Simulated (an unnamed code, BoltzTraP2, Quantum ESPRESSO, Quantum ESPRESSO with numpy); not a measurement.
# Quantum ESPRESSO and the unnamed code on the carriers of KF, part 2 of 4

Wanted: the same band-edge quantities of KF from two programs at one cell.

Quantum ESPRESSO 7.5 and the unnamed code; DFT LDA, scalar-relativistic, plane waves, GBRV ultrasoft pseudopotentials (the session's first sound run).

So far. Step 2 (Ground state, Quantum ESPRESSO): At this level the gap is 7.21 eV on the k-mesh of the self-consistent run, which can miss the band edges.

**3. Bands over the whole zone, Quantum ESPRESSO**

Transport needs the bands over the whole zone. They are solved at fixed density on 22×22×22 points, with empty bands.

nscf.in

```
&control
  verbosity = 'high'
   calculation = 'nscf'
   prefix = 'x'
   outdir = './tmp'
   pseudo_dir = './pseudo'
/
&system
  nbnd = 16
   ibrav = 0
   nat = 2
   ntyp = 2
   ecutwfc = 45.0
   ecutrho = 270.0
   occupations = 'fixed'
/
&electrons
  diago_full_acc = .true.
  diago_thr_init = 1.0d-9
   conv_thr = 1.0d-12
   mixing_beta = 0.7
   electron_maxstep = 100
/
ATOMIC_SPECIES
 K      39.0983  K.upf
 F      18.9984  F.upf
CELL_PARAMETERS angstrom
     3.082856486    0.000000000    0.000000000
     0.000000000    3.082856486    0.000000000
     0.000000000    0.000000000    3.082856486
ATOMIC_POSITIONS crystal
 K      0.000000000   0.000000000   0.000000000
 F      0.500000000   0.500000000   0.500000000
K_POINTS automatic
 22 22 22 0 0 0
```

The run is started by

```sh
$ OMP_NUM_THREADS=1 mpirun -n 4 pw.x -nk 4 -in nscf.in > nscf.out
```

Output:

```text
[banner, memory and clock lines left out]
Program PWSCF v.7.5

     Atomic positions and unit cell read from directory:
     ./tmp/x.save/

     Message from routine setup:
     using ibrav=0 with symmetry is DISCOURAGED, use correct ibrav instead

     G-vector sticks info

     bravais-lattice index     =            0
     lattice parameter (alat)  =       5.8258  a.u.
     unit-cell volume          =     197.7227 (a.u.)^3
     number of atoms/cell      =            2
     number of atomic types    =            2
     number of electrons       =        16.00
     number of Kohn-Sham states=           16
     kinetic-energy cutoff     =      45.0000  Ry
     charge density cutoff     =     270.0000  Ry
     Exchange-correlation=  SLA  PZ   NOGX NOGC
                           (   1   1   0   0   0   0   0)

     celldm(1)=   5.825754  celldm(2)=   0.000000  celldm(3)=   0.000000
     celldm(4)=   0.000000  celldm(5)=   0.000000  celldm(6)=   0.000000

     crystal axes: (cart. coord. in units of alat)
               a(1) = (   1.000000   0.000000   0.000000 )
               a(2) = (   0.000000   1.000000   0.000000 )
               a(3) = (   0.000000   0.000000   1.000000 )

     reciprocal axes: (cart. coord. in units 2 pi/alat)
               b(1) = (  1.000000  0.000000  0.000000 )
               b(2) = (  0.000000  1.000000  0.000000 )
               b(3) = (  0.000000  0.000000  1.000000 )

     PseudoPot. # 1 for K  read from file:
     ./pseudo/K.upf
     Pseudo is Ultrasoft + core correction, Zval =  9.0
     Using radial grid of  841 points,  6 beta functions with:
                l(1) =   0
                l(2) =   0
                l(3) =   1
                l(4) =   1
                l(5) =   2
                l(6) =   2
     Q(r) pseudized with  6 coefficients,  rinner =    1.500   1.500   1.500
                                                       1.500   1.500

     PseudoPot. # 2 for F  read from file:
     ./pseudo/F.upf
     Pseudo is Ultrasoft, Zval =  7.0
     Using radial grid of  799 points,  4 beta functions with:
                l(1) =   0
                l(2) =   0
                l(3) =   1
                l(4) =   1
     Q(r) pseudized with  8 coefficients,  rinner =    0.950   0.950   0.950

     atomic species   valence    mass     pseudopotential
     K                 9.00    39.09830     K ( 1.00)
     F                 7.00    18.99840     F ( 1.00)

     48 Sym. Ops., with inversion, found

   Cartesian axes

     site n.     atom                  positions (alat units)
         1        K      tau(   1) = (   0.0000000   0.0000000   0.0000000  )
         2        F      tau(   2) = (   0.5000000   0.5000000   0.5000000  )

   Crystallographic axes

     site n.     atom                  positions (cryst. coord.)
         1        K      tau(   1) = (  0.0000000  0.0000000  0.0000000  )
         2        F      tau(   2) = (  0.5000000  0.5000000  0.5000000  )

     number of k points=   364
                       cart. coord. in units 2pi/alat
        k(    1) = (   0.0000000   0.0000000   0.0000000), wk =   0.0001878
        k(    2) = (   0.0000000   0.0000000   0.0454545), wk =   0.0011270
        k(    3) = (   0.0000000   0.0000000   0.0909091), wk =   0.0011270
        k(    4) = (   0.0000000   0.0000000   0.1363636), wk =   0.0011270
        k(    5) = (   0.0000000   0.0000000   0.1818182), wk =   0.0011270
        k(    6) = (   0.0000000   0.0000000   0.2272727), wk =   0.0011270
        [...]

                       cryst. coord.
        k(    1) = (   0.0000000   0.0000000   0.0000000), wk =   0.0001878
        k(    2) = (   0.0000000   0.0000000   0.0454545), wk =   0.0011270
        k(    3) = (   0.0000000   0.0000000   0.0909091), wk =   0.0011270
        k(    4) = (   0.0000000   0.0000000   0.1363636), wk =   0.0011270
        k(    5) = (   0.0000000   0.0000000   0.1818182), wk =   0.0011270
        k(    6) = (   0.0000000   0.0000000   0.2272727), wk =   0.0011270
        [...]

     Dense  grid:    14795 G-vectors     FFT dimensions: (  32,  32,  32)

     Smooth grid:     8121 G-vectors     FFT dimensions: (  25,  25,  25)

     The potential is recalculated from file :
     ./tmp/x.save/charge-density

     Starting wfcs are   12 randomized atomic wfcs +    4 random wfcs

     Band Structure Calculation
     Davidson diagonalization with overlap

     Computing kpt #:     1  of    91 on this pool

     Computing kpt #:     2  of    91 on this pool

     Computing kpt #:     3  of    91 on this pool

     Computing kpt #:     4  of    91 on this pool

     Computing kpt #:     5  of    91 on this pool

     Computing kpt #:     6  of    91 on this pool

     Computing kpt #:     7  of    91 on this pool

     Computing kpt #:     8  of    91 on this pool

     Computing kpt #:     9  of    91 on this pool

     Computing kpt #:    10  of    91 on this pool

     Computing kpt #:    11  of    91 on this pool

     Computing kpt #:    12  of    91 on this pool

     Computing kpt #:    13  of    91 on this pool

     Computing kpt #:    14  of    91 on this pool

     Computing kpt #:    15  of    91 on this pool

     Computing kpt #:    16  of    91 on this pool

[...]
Computing kpt #:    84  of    91 on this pool

     Computing kpt #:    85  of    91 on this pool

     Computing kpt #:    86  of    91 on this pool

     Computing kpt #:    87  of    91 on this pool

     Computing kpt #:    88  of    91 on this pool

     Computing kpt #:    89  of    91 on this pool

     Computing kpt #:    90  of    91 on this pool

     Computing kpt #:    91  of    91 on this pool

     ethr =  1.00E-09,  avg # of iterations = 35.9

     End of band structure calculation

          k = 0.0000 0.0000 0.0000 (  1021 PWs)   bands (ev):

   -22.5305 -14.9164  -5.4692  -5.4692  -5.4692   3.7110   3.7110   3.7110
    10.9174  11.9704  11.9704  18.4522  18.4522  18.4522  26.6099  26.6099

          k = 0.0000 0.0000 0.0455 (  1021 PWs)   bands (ev):

   -22.5255 -14.9188  -5.4916  -5.4652  -5.4652   3.6725   3.7067   3.7067
    10.9845  11.9898  12.0349  18.4107  18.4107  18.4598  26.1161  26.3892

          k = 0.0000 0.0000 0.0909 (  1009 PWs)   bands (ev):

   -22.5109 -14.9257  -5.5560  -5.4535  -5.4535   3.5629   3.6940   3.6940
    11.1780  12.0472  12.2263  18.2941  18.2941  18.4824  25.5844  25.8302

          k = 0.0000 0.0000 0.1364 (  1005 PWs)   bands (ev):

   -22.4877 -14.9369  -5.6557  -5.4350  -5.4350   3.3973   3.6737   3.6737
    11.4762  12.1405  12.5357  18.1194  18.1194  18.5186  25.0317  25.1048

     [... levels at further points cut ...]
          k =-0.5000-0.5000-0.5000 (   968 PWs)   bands (ev):

   -21.8987 -14.6932  -6.3405  -6.3405  -6.3405   2.2857   2.2857   2.2857
    14.8163  14.8163  14.8163  20.3849  20.3849  20.4585  20.4585  20.4585

     highest occupied, lowest unoccupied level (ev):     3.7120   10.9174

     XML data file, pseudopotentials, collected wavefunctions
```

This step gave:

```
gap on the band mesh : 7.205 eV
```

**4. Effective masses, Quantum ESPRESSO**

The curvature is taken from levels at small steps around each extremum, in 13 directions and at two step lengths.

bands.in, as its differences from nscf.in of step 3:

```diff
@@ -2,3 +2,3 @@
   verbosity = 'high'
-   calculation = 'nscf'
+   calculation = 'bands'
    prefix = 'x'
@@ -33,3 +33,12 @@
  F      0.500000000   0.500000000   0.500000000
-K_POINTS automatic
- 22 22 22 0 0 0
+K_POINTS crystal
+ 159
+   0.000000000  0.000000000  0.000000000 1
+   0.003925215  0.000000000  0.000000000 1
+   0.000000000  0.003925215  0.000000000 1
+   0.000000000  0.000000000  0.003925215 1
+   0.002775546  0.002775546  0.000000000 1
+   0.002775546 -0.002775546  0.000000000 1
+   0.002775546  0.000000000  0.002775546 1
+   0.002775546  0.000000000 -0.002775546 1
+      [... 151 more points cut here ...]
```

The run is started by

```sh
$ OMP_NUM_THREADS=1 mpirun -n 4 pw.x -nk 4 -in bands.in > bands.out
```

Output:

```text
[banner, memory and clock lines left out]
Program PWSCF v.7.5

     Atomic positions and unit cell read from directory:
     ./tmp/x.save/

     Message from routine setup:
     using ibrav=0 with symmetry is DISCOURAGED, use correct ibrav instead

     G-vector sticks info

     bravais-lattice index     =            0
     lattice parameter (alat)  =       5.8258  a.u.
     unit-cell volume          =     197.7227 (a.u.)^3
     number of atoms/cell      =            2
     number of atomic types    =            2
     number of electrons       =        16.00
     number of Kohn-Sham states=           16
     kinetic-energy cutoff     =      45.0000  Ry
     charge density cutoff     =     270.0000  Ry
     Exchange-correlation=  SLA  PZ   NOGX NOGC
                           (   1   1   0   0   0   0   0)

     celldm(1)=   5.825754  celldm(2)=   0.000000  celldm(3)=   0.000000
     celldm(4)=   0.000000  celldm(5)=   0.000000  celldm(6)=   0.000000

     crystal axes: (cart. coord. in units of alat)
               a(1) = (   1.000000   0.000000   0.000000 )
               a(2) = (   0.000000   1.000000   0.000000 )
               a(3) = (   0.000000   0.000000   1.000000 )

     reciprocal axes: (cart. coord. in units 2 pi/alat)
               b(1) = (  1.000000  0.000000  0.000000 )
               b(2) = (  0.000000  1.000000  0.000000 )
               b(3) = (  0.000000  0.000000  1.000000 )

     PseudoPot. # 1 for K  read from file:
     ./pseudo/K.upf
     Pseudo is Ultrasoft + core correction, Zval =  9.0
     Using radial grid of  841 points,  6 beta functions with:
                l(1) =   0
                l(2) =   0
                l(3) =   1
                l(4) =   1
                l(5) =   2
                l(6) =   2
     Q(r) pseudized with  6 coefficients,  rinner =    1.500   1.500   1.500
                                                       1.500   1.500

     PseudoPot. # 2 for F  read from file:
     ./pseudo/F.upf
     Pseudo is Ultrasoft, Zval =  7.0
     Using radial grid of  799 points,  4 beta functions with:
                l(1) =   0
                l(2) =   0
                l(3) =   1
                l(4) =   1
     Q(r) pseudized with  8 coefficients,  rinner =    0.950   0.950   0.950

     atomic species   valence    mass     pseudopotential
     K                 9.00    39.09830     K ( 1.00)
     F                 7.00    18.99840     F ( 1.00)

     48 Sym. Ops., with inversion, found

   Cartesian axes

     site n.     atom                  positions (alat units)
         1        K      tau(   1) = (   0.0000000   0.0000000   0.0000000  )
         2        F      tau(   2) = (   0.5000000   0.5000000   0.5000000  )

   Crystallographic axes

     site n.     atom                  positions (cryst. coord.)
         1        K      tau(   1) = (  0.0000000  0.0000000  0.0000000  )
         2        F      tau(   2) = (  0.5000000  0.5000000  0.5000000  )

     number of k points=   159
                       cart. coord. in units 2pi/alat
        k(    1) = (   0.0000000   0.0000000   0.0000000), wk =   0.0125786
        k(    2) = (   0.0039252   0.0000000   0.0000000), wk =   0.0125786
        k(    3) = (   0.0000000   0.0039252   0.0000000), wk =   0.0125786
        k(    4) = (   0.0000000   0.0000000   0.0039252), wk =   0.0125786
        k(    5) = (   0.0027755   0.0027755   0.0000000), wk =   0.0125786
        k(    6) = (   0.0027755  -0.0027755   0.0000000), wk =   0.0125786
        [...]

                       cryst. coord.
        k(    1) = (   0.0000000   0.0000000   0.0000000), wk =   0.0125786
        k(    2) = (   0.0039252   0.0000000   0.0000000), wk =   0.0125786
        k(    3) = (   0.0000000   0.0039252   0.0000000), wk =   0.0125786
        k(    4) = (   0.0000000   0.0000000   0.0039252), wk =   0.0125786
        k(    5) = (   0.0027755   0.0027755   0.0000000), wk =   0.0125786
        k(    6) = (   0.0027755  -0.0027755   0.0000000), wk =   0.0125786
        [...]

     Dense  grid:    14795 G-vectors     FFT dimensions: (  32,  32,  32)

     Smooth grid:     8121 G-vectors     FFT dimensions: (  25,  25,  25)

     The potential is recalculated from file :
     ./tmp/x.save/charge-density

     Starting wfcs are   12 randomized atomic wfcs +    4 random wfcs

     Band Structure Calculation
     Davidson diagonalization with overlap

     Computing kpt #:     1  of    40 on this pool

     Computing kpt #:     2  of    40 on this pool

     Computing kpt #:     3  of    40 on this pool

     Computing kpt #:     4  of    40 on this pool

     Computing kpt #:     5  of    40 on this pool

     Computing kpt #:     6  of    40 on this pool

     Computing kpt #:     7  of    40 on this pool

     Computing kpt #:     8  of    40 on this pool

     Computing kpt #:     9  of    40 on this pool

     Computing kpt #:    10  of    40 on this pool

     Computing kpt #:    11  of    40 on this pool

     Computing kpt #:    12  of    40 on this pool

     Computing kpt #:    13  of    40 on this pool

     Computing kpt #:    14  of    40 on this pool

     Computing kpt #:    15  of    40 on this pool

     Computing kpt #:    16  of    40 on this pool

[...]
Computing kpt #:    33  of    40 on this pool

     Computing kpt #:    34  of    40 on this pool

     Computing kpt #:    35  of    40 on this pool

     Computing kpt #:    36  of    40 on this pool

     Computing kpt #:    37  of    40 on this pool

     Computing kpt #:    38  of    40 on this pool

     Computing kpt #:    39  of    40 on this pool

     Computing kpt #:    40  of    40 on this pool

     ethr =  1.00E-09,  avg # of iterations = 51.0

     End of band structure calculation

          k = 0.0000 0.0000 0.0000 (  1021 PWs)   bands (ev):

   -22.5305 -14.9164  -5.4692  -5.4692  -5.4692   3.7110   3.7110   3.7110
    10.9174  11.9704  11.9704  18.4522  18.4522  18.4522  26.6099  26.6099

          k = 0.0039 0.0000 0.0000 (  1021 PWs)   bands (ev):

   -22.5305 -14.9165  -5.4694  -5.4692  -5.4692   3.7107   3.7110   3.7110
    10.9179  11.9706  11.9709  18.4519  18.4519  18.4523  26.5801  26.6081

          k = 0.0000 0.0039 0.0000 (  1021 PWs)   bands (ev):

   -22.5305 -14.9165  -5.4694  -5.4692  -5.4692   3.7107   3.7110   3.7110
    10.9179  11.9706  11.9709  18.4519  18.4519  18.4523  26.5801  26.6081

          k = 0.0000 0.0000 0.0039 (  1021 PWs)   bands (ev):

   -22.5305 -14.9165  -5.4694  -5.4692  -5.4692   3.7107   3.7110   3.7110
    10.9179  11.9706  11.9709  18.4519  18.4519  18.4523  26.5801  26.6081

     [... levels at further points cut ...]
          k = 0.0085-0.0085-0.0085 (  1021 PWs)   bands (ev):

   -22.5300 -14.9167  -5.4701  -5.4701  -5.4690   3.7076   3.7102   3.7102
    10.9245  11.9748  11.9748  18.4486  18.4486  18.4514  26.5059  26.5059

     XML data file, pseudopotentials, collected wavefunctions
```

Numbers from this step:

| Property | Result |
| --- | --- |
| gap | 7.205 eV |
| least direct gap at the extrema | 7.206 eV |

Principal masses from central differences at 0.008 and 0.03 1/Å; none where several bands meet, where no mass tensor could be fitted or where the gap at the point is too small for a parabola; 0.04 and 0.08 1/Å away from Γ, where the plane-wave count jumps with k. Band extrema:

```csv
band,point,k1,k2,k3,valleys in the zone,degeneracy,E - E_VBM (eV),direct gap there (eV),m1 (m_e),m2 (m_e),m3 (m_e),DOS mass of one valley (m_e),conductivity mass (m_e),non-parabolicity (1/eV)
conduction,Γ,0,0,0,1,1,7.205,7.206,0.483,0.483,0.483,0.483,0.483,-
valence,M,0,0.5,0.5,3,1,0,8.732,0.935,6.71,6.71,3.48,2.19,-
valence,Γ,0,0,0,1,3,-0.0011,7.206,-,-,-,-,-,-
```

Cartesian directions of the cell. Directional masses, by row:

```csv
band,point,branch from the edge,offset from the edge (eV),m along 100 (m_e),m along 010 (m_e),m along 001 (m_e),m along 110 (m_e),m along 101 (m_e),m along 011 (m_e),m along 111 (m_e)
conduction,Γ,1,0,0.483,0.483,0.483,0.483,0.483,0.483,0.483
valence,M,1,0,0.934,6.69,6.69,1.64,1.64,6.7,2.2
valence,Γ,1,0,7.53,7.53,7.53,7.54,7.54,7.54,4.22
valence,Γ,2,0,7.53,7.53,7.53,3.46,3.46,3.46,4.22
valence,Γ,3,0,0.841,0.841,0.841,0.968,0.968,0.968,1.02
```

The refined gap is 7.205 eV, within a few meV of the value on the ground-state mesh.

**5. Transport from the interpolated bands, Quantum ESPRESSO**

The bands are interpolated by star functions and summed on a fine mesh. With rigid bands and one relaxation time τ, the Seebeck coefficient is free of τ and the conductivities scale with it.

This step: DFT LDA, scalar-relativistic, plane waves, GBRV ultrasoft pseudopotentials (Quantum ESPRESSO with numpy post-processing).

Numbers from this step:

* hole density-of-states mass at 300 K: 15.1 m_e, all valleys
* electron density-of-states mass at 300 K: 0.487 m_e, all valleys; rough where light
* gap used: 7.205 eV

Mean of the diagonal. Table of Seebeck coefficient by n-type doping:

```csv
n-type doping (cm^-3),300 K (μV/K),600 K (μV/K),900 K (μV/K)
1.0e17,-598,-689,-742
1.0e18,-401,-491,-544
3.0e18,-308,-397,-450
1.0e19,-210,-295,-347
3.0e19,-131,-207,-256
1.0e20,-66.9,-122,-163
3.0e20,-33.8,-65.3,-94.3
1.0e21,-15.6,-31,-46.8
```

Mean of the diagonal. Seebeck coefficient against p-type doping:

```csv
p-type doping (cm^-3),300 K (μV/K),600 K (μV/K),900 K (μV/K)
1.0e17,1046,1140,1181
1.0e18,847,942,982
3.0e18,752,847,888
1.0e19,649,743,784
3.0e19,554,648,689
1.0e20,451,545,586
3.0e20,358,451,491
1.0e21,259,348,388
```

Settings: bands on 22×22×22 points, 2324 star functions (5 a point), sums on 120×120×120; no shift of the gap.

(Part 2 of 4 ends here.)

[Launcher and loader lines and one remark on files are left out of these logs.]

[Logs are printed without paths, hosts, clocks, repeated set-up lines and the standing remarks that a program may print on its own settings, such as how far it seeks lower states.]

[Hosts, paths, dates, database ids (printed as entryN), source tags and the programs' standing remarks are cut or masked in the printed files.]
